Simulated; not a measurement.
# TmMg (Pm-3m): relaxing the cell for a phonon run, part 2 of 2

Wanted: the relaxed cell of TmMg (Pm-3m).

DFT PBEsol, scalar-relativistic, plane waves, PAW.

So far. Step 5 (The orders compared): The start carried on is the antiferromagnetic, q = (0, 0, 0.5) one. Step 6 (Probe on a coarse mesh): The coarse mesh shows no gap and a pressure of 1.5 GPa.

In doubt: a part-filled 4f shell, where there is one, can sit in one of many states, so energies may not be the lowest and differences between runs may mislead; derivatives with an open 4f shell can jump between states, which bears on forces and vibrations.

### Step 7. Bringing the structure to rest

Harmonic phonons are second derivatives at a point where the forces vanish, and they are wanted at zero stress, so atoms and cell are relaxed first.

Input file input.yaml:

```yaml
crystal:
  lattice:
    - [3.749, 0.0, 0.0]
    - [0.0, 3.749, 0.0]
    - [0.0, 0.0, 7.498]
  atoms:
    - { symbol: Tm, position: [0.5, 0.5, 0.25], spin: 1.42 }
    - { symbol: Tm, position: [0.5, 0.5, 0.75], spin: -1.42 }
    - { symbol: Mg, position: [0.0, 0.0, 0.0] }
    - { symbol: Mg, position: [0.0, 0.0, 0.5] }
kpoints:
  mp_grid: { grid: [12, 12, 6] }
hamiltonian:
  xc: pbesol
scf:
  occupations: { method: gaussian, width: 0.1 }
output:
  forces: true
  stress: true
  eigenvalues: true
  populations: true
  write_density: true
  write_potential: true
  elf: true
  volumetric_format: npy
magnetization:
  spin_polarized: true
relax:
  adjacent_minimum: "off"
  f_tol: 0.005
  max_steps: 80
  cell: { stress_tol: 0.05 }
```

Started as:

```sh
dft run input.yaml --threads 8 --pin off --max-ram 14336MiB --backend cpu --events-out ev --progress --plain --runs-dir out
```

Numbers of over 12 decimals in the logs are rounded to 6 here.

Output:

```text
Warning: where an SCF of this run starts from atoms to list the orders of its open shells, Tm (site 0, from 0) starts with 1.50 μB on its 4f shell, in the place of the 1.42 μB that the deck gives it: an open f shell starts with all that it can hold by Hund's first rule. To start from spheres of the given moment, type scf.initial_density.shell_occupations: []
[...]
Crystal: 4 atoms, lattice volume = 105.384 Å³
Basis set: ecut = 420 eV, 2041 PW (Γ), exchange–correlation on 54×54×108 points (8 copies of the dense FFT grid, shifted against one another)
Bands: 42, of which v1, the nominal top of the filled ones, is band 33 counted from 1 (32 counted from 0)
Symmetry: 16 space group operations
[...]
k-points: 112 of 864
[...]
Starting moments: Σ|m| = 2.84 μB on 2 of 4 sites
[...]
SCF iter  14: F=-29415.400618 eV  HF=-29415.400618 eV  |F-HF|=2.06e-8  |Δ(HF+E_count)|=   3.78e-9  Δρ=3.67e-6 (↑3.67e-6 ↓3.67e-6)  dr2=2.08e-8  dr2_m=6.27e-9  M=0.000 μB ∫|m|=2.645 μB  ethr=1.00e-12  ⟨swp⟩=13.6  Hψ=37677  notcnv=0
SCF 1 converged in 14 iterations: F = -29415.400618 eV  dr2 = 2.08e-8
[...]
relax step   1: F+E_penalty+E_count = -29415.40061775 eV  Δ(F+E_penalty+E_count) = +0.000e0 eV  max|allowed force component| = 2.035e-28 eV/Å  Δτ_max = 0.0000 Å  P = +1.515 GPa  Ω = 105.384 Å³  (14 SCF iters, dr2 threshold 1.00e-7 eV, accepted)
Crystal: 4 atoms, lattice volume = 109.426 Å³
Basis set: ecut = 420 eV, 2089 PW (Γ), exchange–correlation on 54×54×108 points (8 copies of the dense FFT grid, shifted against one another)
[...]
SCF iter  11: F=-29415.421162 eV  HF=-29415.421162 eV  |F-HF|=2.28e-7  |Δ(HF+E_count)|=   1.91e-7  Δρ=1.13e-5 (↑1.13e-5 ↓1.13e-5)  dr2=2.19e-7  dr2_m=6.23e-8  M=0.000 μB ∫|m|=2.632 μB  ethr=7.83e-11  ⟨swp⟩=12.4  Hψ=48876  notcnv=0
SCF 2 converged in 11 iterations: F = -29415.421162 eV  dr2 = 2.19e-7
relax step   2: F+E_penalty+E_count = -29415.42116193 eV  Δ(F+E_penalty+E_count) = -2.054e-2 eV  max|allowed force component| = 3.155e-30 eV/Å  Δτ_max = 0.0000 Å  P = +0.213 GPa  Ω = 109.426 Å³  energy of the carried Pulay correction = -7.809e-4 eV  (11 SCF iters, dr2 threshold 4.00e-7 eV, accepted)
Crystal: 4 atoms, lattice volume = 110.117 Å³
Basis set: ecut = 420 eV, 2153 PW (Γ), exchange–correlation on 54×54×108 points (8 copies of the dense FFT grid, shifted against one another)
[...]
SCF iter   8: F=-29415.421522 eV  HF=-29415.421522 eV  |F-HF|=1.02e-7  |Δ(HF+E_count)|=   5.12e-9  Δρ=8.08e-6 (↑8.08e-6 ↓8.08e-6)  dr2=1.13e-7  dr2_m=2.90e-8  M=0.000 μB ∫|m|=2.630 μB  ethr=9.44e-12  ⟨swp⟩=10.3  Hψ=44438  notcnv=0
SCF 3 converged in 8 iterations: F = -29415.421522 eV  dr2 = 1.13e-7
relax step   3: F+E_penalty+E_count = -29415.42152206 eV  Δ(F+E_penalty+E_count) = -3.601e-4 eV  max|allowed force component| = 1.585e-30 eV/Å  Δτ_max = 0.0000 Å  P = +0.013 GPa  Ω = 110.117 Å³  energy of the carried Pulay correction = -9.096e-4 eV  (8 SCF iters, dr2 threshold 1.17e-7 eV, accepted)
[...]
SCF iter  13: F=-29415.422514 eV  HF=-29415.422514 eV  |F-HF|=0.00e0  |Δ(HF+E_count)|=    0.00e0  Δρ=4.30e-8 (↑4.30e-8 ↓4.30e-8)  dr2=3.17e-12  dr2_m=8.52e-13  M=0.000 μB ∫|m|=2.629 μB  ethr=1.00e-12  ⟨swp⟩=5.9  Hψ=26750  notcnv=0
SCF 4 converged in 13 iterations: F = -29415.422514 eV  dr2 = 3.17e-12
relax step   4: F+E_penalty+E_count = -29415.42251438 eV  Δ(F+E_penalty+E_count) = -9.923e-4 eV  max|allowed force component| = 2.488e-29 eV/Å  Δτ_max = 0.0000 Å  P = +0.018 GPa  Ω = 110.117 Å³  stress off target by 2.06e-2 GPa  SCF on the basis re-selected at this cell (its energy is not comparable with the rows above)  (13 SCF iters)
basis re-selected at this cell: Δ(F+E_penalty+E_count) = -9.923e-4 eV, ΔP = +0.005 GPa vs the last step (what re-selecting the basis moved, of the pressure what is left beyond the Pulay correction that the steps carried, after the strain that the cell walked since its last selection, with what the two solves' SCF thresholds leave and, on support functions, any second-order correction that the steps lacked; it is no m [...]
SCF converged after 13 iterations
Magnetization: 0.0000 μB (33.0000 up, 33.0000 down)
Absolute magnetization: 2.6228 μB (∫|ρ↑−ρ↓|, with the PAW one-centre terms)
[...]
Per-site moments (μB) at R_I (Å): [(1.281354, 1.359030), (-1.281354, 1.359030), (9.231478781014233e-17, 1.359030), (-9.989247437947031e-17, 1.359030)]
Free energy (F): -29415.422514 eV
[...]
Internal energy: -29415.303795 eV  (E = F + TS)
E sigma→0 (E₀):  -29415.363155 eV
Entropy (-TS):   -0.118720 eV (-29.680 meV/atom)
Fermi energy:    8.928413 eV
[...]
--- Stress (GPa, compression-positive) ---
        0.020585       0.000000       0.000000
        0.000000       0.020585       0.000000
        0.000000       0.000000       0.013886
  P = ⅓ Tr σ = 0.0184 GPa (0.184 kbar)
--- Band table (eV; the first three rows and the last of 224) ---
  k-point 0 ↑: bands = [... 29 lower, 8.6361, 8.8618, 8.9046, 8.9046, 9.3764, 9.3782, 10.3451, 11.2543, ... 5 higher]
  k-point 1 ↑: bands = [... 29 lower, 8.6353, 8.8582, 8.9040, 8.9040, 9.3207, 9.4292, 10.2590, 11.3373, ... 5 higher]
  k-point 2 ↑: bands = [... 29 lower, 8.6338, 8.8520, 8.9030, 8.9030, 9.0710, 9.5776, 10.0475, 11.5806, ... 5 higher]
  k-point 111 ↓: bands = [... 29 lower, 8.5027, 8.6128, 8.6128, 8.6290, 8.9486, 9.0148, 9.0148, 9.9203, ... 5 higher]
--- Relaxed structure (3 steps of the walk, 3 accepted, 1 SCFs on fresh bases) ---
  F+E_penalty+E_count = -29415.42251438 eV   max|allowed force component| = 2.488e-29 eV/Å   (the final SCF, on the basis selected at the relaxed cell)
  cell:  # Å, volume = 110.1167 Å³
    - [3.804702, 0, 0.0]
    - [0, 3.804702, 0.0]
    - [0.0, 0.0, 7.606974]
  atoms:
    - { symbol: Tm, position: [0.5, 0.5, 0.250000] }
    - { symbol: Tm, position: [0.5, 0.5, 0.75] }
    - { symbol: Mg, position: [0, 0, 0.0] }
    - { symbol: Mg, position: [0, 0, 0.5] }
--- Löwdin populations: 4 sites ---
  site symbol       q [e]    m [muB]
     0     Tm     23.9453     1.2404
     1     Tm     23.9453    -1.2404
     2     Mg      8.8129     0.0000
     3     Mg      8.8129     0.0000
  spilling = 0.007327 (of n_electrons = 66.000000)
```

Elapsed: 14 s, on 8 threads of AMD EPYC 9R45, shared host; peak memory 1.1 GiB.

Step by step:

```tsv
step	energy less that of the first step (eV)	largest force component (eV/Å)	pressure (GPa)	volume (Å³)
1	0.0000	0.0000	1.52	105.38
2	-0.0205	0.0000	0.21	109.43
3	-0.0209	0.0000	0.01	110.12
4*	-0.0219	0.0000	0.02	110.12
```

Relaxation steps marked * repeat the geometry before them on a plane-wave basis chosen anew for their cell, so energy and pressure can jump there.

The run keeps the 16 symmetry operations that it works with, so distortions that break them were not tested.

```tsv
cell as run	before	after	change
a (Å)	3.749	3.805	+1.5 %
b (Å)	3.749	3.805	+1.5 %
c (Å)	7.498	7.607	+1.5 %
volume (Å³/atom)	26.35	27.53	+4.5 %
```

This step gave:

```
absolute magnetization : 2.623 μB
site moments           : 1.281, -1.281, 9.23e-17, -9.99e-17 μB
pressure               : 0.01835 GPa
volume per atom        : 27.53 Å³
```

Spin density in the ac plane at fractional y = 0.500, with atoms of Tm within 0.2 Å of it.

Ten even steps from '_' (-5.1 e/Å³) to '@' (4.9 e/Å³), each cell a mean:
```
++++++++++++++++++++++++++++
++++++++++++++++++++++++++++
++++++++++++++++++++++++++++
++++++++++++======++++++++++
++++++++++====--====++++++++
++++++++++==..__::==++++++++
++++++++++==--::--==++++++++
++++++++++==========++++++++
++++++++++++++++++++++++++++
++++++++++++++++++++++++++++
++++++++++++++++++++++++++++
++++++++++++++++++++++++++++
++++++++++++++++++++++++++++
++++++++++++++++++++++++++++
++++++++++++++++++++++++++++
++++++++++++++++++++++++++++
++++++++++++****++++++++++++
++++++++++++%%@@##++++++++++
++++++++++++##%%**++++++++++
++++++++++++++++++++++++++++
++++++++++++++++++++++++++++
++++++++++++++++++++++++++++
++++++++++++++++++++++++++++
++++++++++++++++++++++++++++
```
Columns run along a (3.8 Å), rows up along c (7.6 Å). Atoms in or near the plane, at fractional coordinates: Tm at (0.50, 0.25), Tm at (0.50, 0.75).

Electrostatic potential energy in the ac plane at fractional y = 0.500, with atoms of Tm within 0.2 Å of it. With pseudopotentials it is smooth inside the atoms' cores, unlike the true potential.

Values in eV, 24 rows by 14 columns, each cell a mean:
```
 12  12  12  11  10  10   9   9   9  10  11  11  12  12
 12  12  11  10   9   7   6   5   6   7   9  10  11  12
 11  11  10   8   5  -1  -6  -8  -5   1   6   8  10  11
 11  10   8   4  -6 -22 -34 -38 -32 -17  -2   5   9  10
 10   9   6  -1 -20 -44 -59 -62 -56 -36 -14   2   7  10
 10   9   5  -5 -29 -56 -66 -67 -66 -47 -21  -1   7   9
 10   9   6  -3 -24 -50 -63 -65 -62 -42 -17   0   7   9
 10  10   7   2 -12 -32 -46 -50 -43 -26  -7   4   8  10
 11  11   9   7   2  -7 -14 -17 -13  -3   4   7  10  11
 12  11  10   9   7   5   3   2   3   6   8  10  11  11
 12  12  11  11  10   9   8   8   8   9  10  11  12  12
 12  12  12  11  11  10  10  10  10  10  11  11  12  12
 12  12  12  11  10  10   9   9   9  10  11  11  12  12
 12  12  11  10   8   7   6   5   6   7   9  10  11  12
 11  11  10   8   4  -1  -7  -9  -5   1   5   8  10  11
 11  10   8   4  -5 -21 -32 -36 -30 -15  -2   5   9  10
 10   9   6  -2 -21 -45 -60 -63 -57 -38 -14   1   7   9
 10   9   5  -5 -28 -55 -66 -67 -66 -47 -21  -1   7   9
 10   9   5  -4 -25 -51 -65 -67 -63 -43 -18   0   7   9
 10  10   7   2 -11 -30 -44 -48 -41 -24  -6   4   8  10
 11  11   9   6   1  -8 -16 -19 -14  -5   3   7  10  11
 12  11  11   9   7   5   3   3   4   6   8  10  11  11
 12  12  11  11  10   9   8   8   8   9  10  11  12  12
 12  12  12  11  11  10  10  10  10  10  11  11  12  12
```
Columns run along a (3.8 Å; values clipped at the 3rd and 97th percentile), rows up along c (7.6 Å). Atoms in or near the plane, at fractional coordinates: Tm at (0.50, 0.25), Tm at (0.50, 0.75).

ELF in the ac plane at fractional y = 0.500, with atoms of Tm within 0.2 Å of it. It is the smooth field of the valence electrons, not physical close to the nuclei.

Ten even steps from '_' (0.07) to '@' (0.76), each cell a mean:
```
%%%%##++--..______..--**##%%
####++::____________..--**##
**==::____::--==--..____--++
--::____--##%%@@%%**::____::
..____::**@@@@%%@@@@++..__..
..____--%%@@++::##@@##::____
..____::##@@%%**%%@@**..____
::..__..++%%@@@@@@##--____..
++--..__..--++**++::____::==
##**==..____....______::==**
%%%%**==::________..::++##%%
@@%%##**==::......::==**%%%%
%%%%##++--..______::--**##%%
####++::____________..--**##
**==::____::--==--..____--++
--::____--**%%@@%%++::____::
..____::##@@@@%%@@@@++..__..
..____--%%@@**::##@@##::____
..____--##@@##++%%@@**..____
::..__..==%%@@@@@@##--____::
++--..__..==****++--____::==
##**==..______..______::++**
%%%%**==::________..::++##%%
@@%%##**==::......::==**%%%%
```
Columns run along a (3.8 Å), rows up along c (7.6 Å). Atoms in or near the plane, at fractional coordinates: Tm at (0.50, 0.25), Tm at (0.50, 0.75).

In this step the volume went from 26.35 to 27.53 Å³/atom.

### Step 8. Relaxing to small forces for the phonons

Phonons need a cell at rest on their own settings, so the relaxation is repeated with tight tolerances on forces and stress, using the mesh and the filling of the phonon run that follows.

input.yaml, the sections that differ from step 7:

```yaml
crystal:
  lattice:
    - [3.8047018312, 0.0, 0.0]
    - [0.0, 3.8047018312, 0.0]
    - [0.0, 0.0, 7.6069742949]
  atoms:
    - { symbol: Tm, position: [0.5, 0.5, 0.25], spin: 1.41 }
    - { symbol: Tm, position: [0.5, 0.5, 0.75], spin: -1.41 }
    - { symbol: Mg, position: [0.0, 0.0, 0.0] }
    - { symbol: Mg, position: [0.0, 0.0, 0.5] }
scf:
  occupations: { method: gaussian, width: 0.15 }
relax:
  adjacent_minimum: "off"
  f_tol: 0.001
  max_steps: 60
  cell: { stress_tol: 0.01 }
# kpoints, hamiltonian, output, magnetization: as in step 7
```

Output:

```text
[...]
Crystal: 4 atoms, lattice volume = 110.117 Å³
Basis set: ecut = 420 eV, 2153 PW (Γ), exchange–correlation on 54×54×108 points (8 copies of the dense FFT grid, shifted against one another)
Bands: 42, of which v1, the nominal top of the filled ones, is band 33 counted from 1 (32 counted from 0)
[...]
atoms:
    - { symbol: Tm, position: [0.5, 0.5, 0.25] }
    - { symbol: Tm, position: [0.5, 0.5, 0.75] }
    - { symbol: Mg, position: [0, 0, 0.0] }
    - { symbol: Mg, position: [0, 0, 0.5] }
--- Löwdin populations: 4 sites ---
  site symbol       q [e]    m [muB]
     0     Tm     23.9428     1.2450
     1     Tm     23.9428    -1.2450
     2     Mg      8.8139     0.0000
     3     Mg      8.8139     0.0000
  spilling = 0.007372 (of n_electrons = 66.000000)
[key lines of the parts left out:]
SCF converged after 14 iterations
Magnetization: 0.0000 μB (33.0000 up, 33.0000 down)
Free energy (F): -29415.488267 eV
Fermi energy:    8.901923 eV
P = ⅓ Tr σ = 0.0003 GPa (0.003 kbar)
```

Wall time 14 s (8 threads); peak memory 1.1 GiB.

Little changed from the start: no atom moved by 0.005 Å and no cell edge by 0.1 %.

This step gave:

```
absolute magnetization : 2.622 μB
site moments           : 1.282, -1.282, 6.87e-17, -7.53e-17 μB
pressure               : 3.35e-4 GPa
volume per atom        : 27.60 Å³
```

Spin density in the ac plane at fractional y = 0.000, with atoms of Mg within 0.2 Å of it.

Ten even steps from '_' (-3.50 × 1e-3 e/Å³) to '@' (3.51 × 1e-3 e/Å³), each cell a mean:
```
--==++==================++==
++++++++++++++++++++++++++++
##****++++++++++++++++****##
%%%%##****++++++++++**####%%
@@@@%%##**++++++++**####%%@@
@@@@%%%%********++**##%%@@@@
@@@@%%##**++++++++**##%%@@@@
@@%%%%##**++++++++++**##%%%%
####****++++++++++++++**####
****++++++++++++++++++++++**
--==++======++++======++++==
==========++++==++++====++==
**++==++++++++++++++++++==++
============================
::----================----::
....::----==========--::::..
____..::--========--::....__
____....--------==--::..____
____..::----======--::..____
__....::--==========--::....
::::----==============--::::
----======================--
**++====++++======++++====++
++++==++++==========++++==++
```
Columns run along a (3.8 Å), rows up along c (7.6 Å). Atoms in or near the plane, at fractional coordinates: Mg at (0.00, 0.00), Mg at (0.00, 0.50).

ELF in the ac plane at fractional y = 0.000, with atoms of Mg within 0.2 Å of it. It is the smooth field of the valence electrons, not physical close to the nuclei.

Ten even steps from '_' (0.08) to '@' (0.70), each cell a mean:
```
==++--__--%%@@@@@@##..__====
==--____++%%%%%%%%##--__..--
____..==**####**####**--____
==++**##**++======++####**==
@@@@%%##++--::::::==**##%%@@
@@@@%%##++::......--++##@@@@
@@@@%%##++--::..::--++##@@@@
####%%##**==------++**##%%##
____::++##********##**==..__
::..__..++%%%%%%%%##==____..
++++::__--%%@@@@@@##::__--++
::====__::%%@@@@@@**....++--
--++--__::%%@@@@@@##..__====
==--____++%%%%%%%%##--__..--
____..==**####**####**--____
====**##**++======**####++==
@@@@%%##++--::::::==**##%%@@
@@@@%%##++::......--++##@@@@
@@@@%%##++--::..::--++##@@@@
**######**==----==++**######
__..--++##****++******++::..
::..__..++%%%%%%%%##==____..
==++::__--%%@@@@@@##::__--++
::====__::%%@@@@@@**....++--
```
Columns run along a (3.8 Å), rows up along c (7.6 Å). Atoms in or near the plane, at fractional coordinates: Mg at (0.00, 0.00), Mg at (0.00, 0.50).

Valence density in the ac plane at fractional y = 0.000, with atoms of Mg within 0.2 Å of it. It is the smooth field of the valence electrons, not physical close to the nuclei.

Values in e/Å³, 24 rows by 14 columns, each cell a mean:
```
17  9  2  0  0  0  0  0  0  0  0  0  3 12
 3  2  0  0  0  0  0  0  0  0  0  0  1  2
 0  0  0  0  0  0  0  0  0  0  0  0  0  0
 0  0  0  0  0  0  0  0  0  0  0  0  0  0
 0  0  0  0  0  0  0  0  0  0  0  0  0  0
 0  0  0  0  0  0  0  0  0  0  0  0  0  0
 0  0  0  0  0  0  0  0  0  0  0  0  0  0
 0  0  0  0  0  0  0  0  0  0  0  0  0  0
 0  0  0  0  0  0  0  0  0  0  0  0  0  0
 1  1  0  0  0  0  0  0  0  0  0  0  0  1
10  5  1  0  0  0  0  0  0  0  0  0  2  7
26 14  2  0  0  0  0  0  0  0  0  0  5 18
18 10  2  0  0  0  0  0  0  0  0  0  3 12
 3  1  0  0  0  0  0  0  0  0  0  0  1  2
 0  0  0  0  0  0  0  0  0  0  0  0  0  0
 0  0  0  0  0  0  0  0  0  0  0  0  0  0
 0  0  0  0  0  0  0  0  0  0  0  0  0  0
 0  0  0  0  0  0  0  0  0  0  0  0  0  0
 0  0  0  0  0  0  0  0  0  0  0  0  0  0
 0  0  0  0  0  0  0  0  0  0  0  0  0  0
 0  0  0  0  0  0  0  0  0  0  0  0  0  0
 1  1  0  0  0  0  0  0  0  0  0  0  0  1
11  6  1  0  0  0  0  0  0  0  0  0  2  7
26 14  2  0  0  0  0  0  0  0  0  0  5 18
```
Columns run along a (3.8 Å), rows up along c (7.6 Å). Atoms in or near the plane, at fractional coordinates: Mg at (0.00, 0.00), Mg at (0.00, 0.50).

The forces vanish by symmetry and the pressure is 0.000 GPa, within the tolerances set. The cell now holds 27.60 Å³/atom.

### Step 9. Summary of results

```yaml
space_group_after_relaxation_within_0p01_a: Pm-3m
lattice_constant_a: 3.808 Å
lattice_constant_b: 3.808 Å
lattice_constant_c: 3.808 Å
volume_per_atom: 27.6 Å³
```

The forces vanish by symmetry and the pressure is 0.000 GPa, within the tolerances set. The cell now holds 27.60 Å³/atom. The relaxation keeps the symmetry of its start, so it says nothing on stability against lower symmetry. The magnetic order is imposed (antiferromagnetic, q = (0, 0, 0.5), in the reciprocal basis of the primitive cell) and the runs use its cell of 4 atoms, a multiple of the chemical cell, so that Γ here also holds zone-boundary modes of the chemical cell; it can lower the symmetry of the database entry. The magnetic state is the one that the run reached from its starting moments; a lower one was not ruled out. The 4f shell is treated without a U, so valence and screening may be off. Spin-orbit coupling is left out, which can matter for the heavy elements here.

[Logs are printed without paths, hosts, clocks, repeated set-up lines and the standing remarks that a program may print on its own settings, such as how far it seeks lower states.]

[Hosts, paths, dates, database ids (printed as entryN), source tags and the programs' standing remarks are cut or masked in the printed files.]
